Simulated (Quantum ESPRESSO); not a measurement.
# Bands by layer and vacuum level of monolayer CdCl2

Wanted: the bands by layer, the work function or ionisation potential, and valence spectra of monolayer CdCl2. Spin–orbit coupling is left out of the bands unless a step names it.

Main program and level: Quantum ESPRESSO 7.5; DFT, PBEsol, plane waves, ultrasoft GBRV pseudopotentials, scalar-relativistic.

## (1) Starting point

It takes space group P1 (No. 1, triclinic). The conventional cell has a = 4.112 Å, b = 4.115 Å, c = 5.167 Å, α = 89.75°, β = 89.58°, γ = 89.91°. Cd has 4 Cl at 2.49 to 2.50 Å nearest. Cl has 2 Cd at 2.49 to 2.50 Å nearest. Cl has 2 Cd at 2.49 to 2.50 Å nearest. Farther neighbours and most contacts between anions are not listed.

## (2) The crystal that the slab is cut from

The crystal itself, as given and without relaxation, is the reference for what the surface changes.

Contents of scf.in:

```
&control
  calculation = 'scf'
  prefix = 'pes'
  outdir = './tmp'
  pseudo_dir = './pp'
  tprnfor = .true.
  tstress = .true.
/
&system
  ibrav = 0
  nat = 3
  ntyp = 2
  ecutwfc = 40.0
  ecutrho = 200.0
  occupations = 'smearing'
  nbnd = 17
  smearing = 'fd'
  degauss = 0.00147
/
&electrons
  conv_thr = 1.8e-08
  mixing_beta = 0.5
  electron_maxstep = 120
/
ATOMIC_SPECIES
Cd 112.4140 cd_pbesol_v1.uspp.F.UPF
Cl 35.4500 cl_pbesol_v1.4.uspp.F.UPF
CELL_PARAMETERS angstrom
 4.112112646 0.000000000 0.000000000
 0.006558241 4.115302739 0.000000000
 0.037730696 0.022326589 5.167053538
ATOMIC_POSITIONS crystal
Cd 0.834878340 0.159185110 0.992845580
Cl 0.820635520 0.661664580 0.720329840
Cl 0.330378140 0.166289320 0.266242600
K_POINTS automatic
6 6 6 0 0 0
```

Command:

```bash
> OMP_NUM_THREADS=1 mpirun -n 4 pw.x -nk 4 -in scf.in > scf.out
```

Output:

```text
Program PWSCF v.7.5 starts

     This program is part of the open-source Quantum ESPRESSO suite
     for quantum simulation of materials; please cite
         "P. Giannozzi et al., J. Phys.:Condens. Matter 21 395502 (2009);
         "P. Giannozzi et al., J. Phys.:Condens. Matter 29 465901 (2017);
         "P. Giannozzi et al., J. Chem. Phys. 152 154105 (2020);
          URL
     in publications or presentations arising from this work. More details at

     Parallel version (MPI & OpenMP), running on       4 processor cores
     Number of MPI processes:                 4
     Threads/MPI process:                     1

     MPI processes distributed on     1 nodes
     589529 MiB available memory on the printing compute node when the environment starts

     Current dimensions of program PWSCF are:
     Max number of different atomic species (ntypx) = 10
     Max number of k-points (npk) =  40000
     Max angular momentum in pseudopotentials (lmaxx) =  4

     K-points division:     npool     =       4
     Subspace diagonalization in iterative solution of the eigenvalue problem:
     a serial algorithm will be used

     G-vector sticks info
     --------------------
     sticks:   dense  smooth     PW     G-vecs:    dense   smooth      PW
     Sum         969     773    241                28161    20163    3379

     Using Slab Decomposition

     bravais-lattice index     =            0
     lattice parameter (alat)  =       7.7708  a.u.
     unit-cell volume          =     590.0738 (a.u.)^3
     number of atoms/cell      =            3
     number of atomic types    =            2
     number of electrons       =        26.00
     number of Kohn-Sham states=           17
     kinetic-energy cutoff     =      40.0000  Ry
     charge density cutoff     =     200.0000  Ry
     scf convergence threshold =      1.8E-08
     mixing beta               =       0.5000
     number of iterations used =            8  plain     mixing
     Exchange-correlation= SLA  PW   PSX  PSC
                           (   1   4  10   8   0   0   0)

     celldm(1)=   7.770767  celldm(2)=   0.000000  celldm(3)=   0.000000
     celldm(4)=   0.000000  celldm(5)=   0.000000  celldm(6)=   0.000000

     crystal axes: (cart. coord. in units of alat)
               a(1) = (   1.000000   0.000000   0.000000 )
               a(2) = (   0.001595   1.000776   0.000000 )
               a(3) = (   0.009176   0.005429   1.256545 )

     reciprocal axes: (cart. coord. in units 2 pi/alat)
               b(1) = (  1.000000 -0.001594 -0.007295 )
               b(2) = (  0.000000  0.999225 -0.004318 )
               b(3) = (  0.000000  0.000000  0.795833 )

     PseudoPot. # 1 for Cd read from file:
     ./pp/cd_pbesol_v1.uspp.F.UPF
     Pseudo is Ultrasoft + core correction, Zval = 12.0
     Generated by new atomic code, or converted to UPF format
     Using radial grid of  889 points,  6 beta functions with:
                l(1) =   0
                l(2) =   0
                l(3) =   1
                l(4) =   1
                l(5) =   2
                l(6) =   2
     Q(r) pseudized with  6 coefficients,  rinner =    1.000   1.000   1.000
                                                       1.000   1.000

     PseudoPot. # 2 for Cl read from file:
     ./pp/cl_pbesol_v1.4.uspp.F.UPF
     Pseudo is Ultrasoft + core correction, Zval =  7.0
     Generated by new atomic code, or converted to UPF format
     Using radial grid of  909 points,  6 beta functions with:
                l(1) =   0
                l(2) =   0
                l(3) =   1
                l(4) =   1
                l(5) =   2
                l(6) =   2
     Q(r) pseudized with  8 coefficients,  rinner =    1.300   1.300   1.300
                                                       1.300   1.300

     atomic species   valence    mass     pseudopotential
     Cd               12.00   112.41400     Cd( 1.00)
     Cl                7.00    35.45000     Cl( 1.00)

     No symmetry found

   Cartesian axes

     site n.     atom                  positions (alat units)
         1        Cd     tau(   1) = (   0.8442421   0.1646992   1.2475549  )
         2        Cl     tau(   2) = (   0.8283002   0.6660889   0.9051267  )
         3        Cl     tau(   3) = (   0.3330863   0.1678639   0.3345457  )

     number of k points=   112  Fermi-Dirac smearing, width (Ry)=  0.0015

     Number of k-points >= 100: set verbosity='high' to print them.

     Dense  grid:    28161 G-vectors     FFT dimensions: (  36,  36,  45)

     Smooth grid:    20163 G-vectors     FFT dimensions: (  32,  32,  40)

     Estimated max dynamical RAM per process >      61.58 MB

     Estimated total dynamical RAM >     225.69 MB

     Check: negative core charge=   -0.000002

     Initial potential from superposition of free atoms

     starting charge      25.4999, renormalised to      26.0000

     negative rho (up, down):  5.178E-02 0.000E+00
     Starting wfcs are   17 randomized atomic wfcs

     total cpu time spent up to now is        1.5 secs

     per-process dynamical memory:    41.9 Mb

     Self-consistent Calculation

     iteration #  1     ecut=    40.00 Ry     beta= 0.50
     Davidson diagonalization with overlap
     ethr =  1.00E-02,  avg # of iterations =  4.0

     Threshold (ethr) on eigenvalues was too large:
     Diagonalizing with lowered threshold

     Davidson diagonalization with overlap
     ethr =  2.14E-04,  avg # of iterations =  2.8

     negative rho (up, down):  5.110E-02 0.000E+00

     total cpu time spent up to now is        3.7 secs

     total energy              =    -181.09739035 Ry
     estimated scf accuracy    <       0.05389897 Ry

     iteration #  2     ecut=    40.00 Ry     beta= 0.50
     Davidson diagonalization with overlap
     ethr =  2.07E-04,  avg # of iterations =  2.1

     negative rho (up, down):  5.076E-02 0.000E+00

     total cpu time spent up to now is        4.9 secs

     total energy              =    -181.10883241 Ry
     estimated scf accuracy    <       0.00857251 Ry

     iteration #  3     ecut=    40.00 Ry     beta= 0.50
     Davidson diagonalization with overlap
     ethr =  3.30E-05,  avg # of iterations =  1.9

     negative rho (up, down):  5.040E-02 0.000E+00

     total cpu time spent up to now is        5.8 secs

     total energy              =    -181.10962556 Ry
     estimated scf accuracy    <       0.00120936 Ry

     iteration #  4     ecut=    40.00 Ry     beta= 0.50
     Davidson diagonalization with overlap
     ethr =  4.65E-06,  avg # of iterations =  4.8

     negative rho (up, down):  5.039E-02 0.000E+00

     total cpu time spent up to now is        7.1 secs

     total energy              =    -181.10972414 Ry
     estimated scf accuracy    <       0.00005691 Ry

     iteration #  5     ecut=    40.00 Ry     beta= 0.50
     Davidson diagonalization with overlap
     ethr =  2.19E-07,  avg # of iterations =  6.0

     negative rho (up, down):  5.040E-02 0.000E+00

     total cpu time spent up to now is        8.5 secs

     total energy              =    -181.10976962 Ry
     estimated scf accuracy    <       0.00000579 Ry

     iteration #  6     ecut=    40.00 Ry     beta= 0.50
     Davidson diagonalization with overlap
     ethr =  2.23E-08,  avg # of iterations =  4.0

     negative rho (up, down):  5.040E-02 0.000E+00

     total cpu time spent up to now is        9.8 secs

     total energy              =    -181.10977140 Ry
     estimated scf accuracy    <       0.00000074 Ry

     iteration #  7     ecut=    40.00 Ry     beta= 0.50
     Davidson diagonalization with overlap
     ethr =  2.85E-09,  avg # of iterations =  2.8

     negative rho (up, down):  5.041E-02 0.000E+00

     total cpu time spent up to now is       11.0 secs

     total energy              =    -181.10977158 Ry
     estimated scf accuracy    <       0.00000018 Ry

     iteration #  8     ecut=    40.00 Ry     beta= 0.50
     Davidson diagonalization with overlap
     ethr =  6.92E-10,  avg # of iterations =  2.1

     negative rho (up, down):  5.040E-02 0.000E+00

     total cpu time spent up to now is       12.0 secs

     End of self-consistent calculation

     Number of k-points >= 100: set verbosity='high' to print the bands.

     the Fermi energy is     2.9054 ev

!    total energy              =    -181.10977162 Ry
     estimated scf accuracy    <          2.9E-09 Ry
     smearing contrib. (-TS)   =       0.00000000 Ry
     internal energy E=F+TS    =    -181.10977162 Ry

     The total energy is F=E-TS. E is the sum of the following terms:
     one-electron contribution =     -65.39133076 Ry
     hartree contribution      =      47.73560586 Ry
     xc contribution           =     -57.71619750 Ry
     ewald contribution        =    -105.73784923 Ry

     convergence has been achieved in   8 iterations

     negative rho (up, down):  5.040E-02 0.000E+00

     Forces acting on atoms (cartesian axes, Ry/au):

     atom    1 type  1   force =    -0.00050854    0.00023633    0.00017337
     atom    2 type  2   force =     0.00076195    0.00014986    0.00447996
     atom    3 type  2   force =    -0.00025341   -0.00038618   -0.00465333

     Total force =     0.006549     Total SCF correction =     0.000062

     Computing stress (Cartesian axis) and pressure

     negative rho (up, down):  5.040E-02 0.000E+00
          total   stress  (Ry/bohr**3)                   (kbar)     P=       -9.32
  -0.00007566  -0.00000025  -0.00000347          -11.13       -0.04       -0.51
  -0.00000025  -0.00007583  -0.00000210           -0.04      -11.16       -0.31
  -0.00000347  -0.00000210  -0.00003864           -0.51       -0.31       -5.68

     XML data file, charge density, pseudopotentials, collected wavefunctions

     Called by init_run:

     Called by electrons:

     Called by c_bands:

     Called by *egterg:

     Called by h_psi:
                                        0.00s GPU  (    1200 calls)

     General routines

     Parallel routines

=------------------------------------------------------------------------------=
   JOB DONE.
=------------------------------------------------------------------------------=
```

Elapsed: 14 s, on 4 MPI ranks of Intel Xeon Platinum 8488C (Sapphire Rapids), shared host.

Numbers from this step:

* free energy: -2464.1240 eV
* Fermi energy: 2.905 eV
* pressure: -0.932 GPa
* gap on the k-mesh: 2.828 eV

At this level the gap is 2.83 eV on the k-mesh of the self-consistent run, which can miss the band edges.

[end of part 1 of 6]

[Logs are printed without paths, hosts, clocks, repeated set-up lines and the standing remarks that a program may print on its own settings, such as how far it seeks lower states.]

[Hosts, paths, dates, database ids (printed as entryN), source tags and the programs' standing remarks are cut or masked in the printed files.]

[Maps of the electrostatic potential energy from the unnamed code leave out the sawtooth potential of an applied field or a dipole correction, so their vacuum need not be flat; work functions include it.]
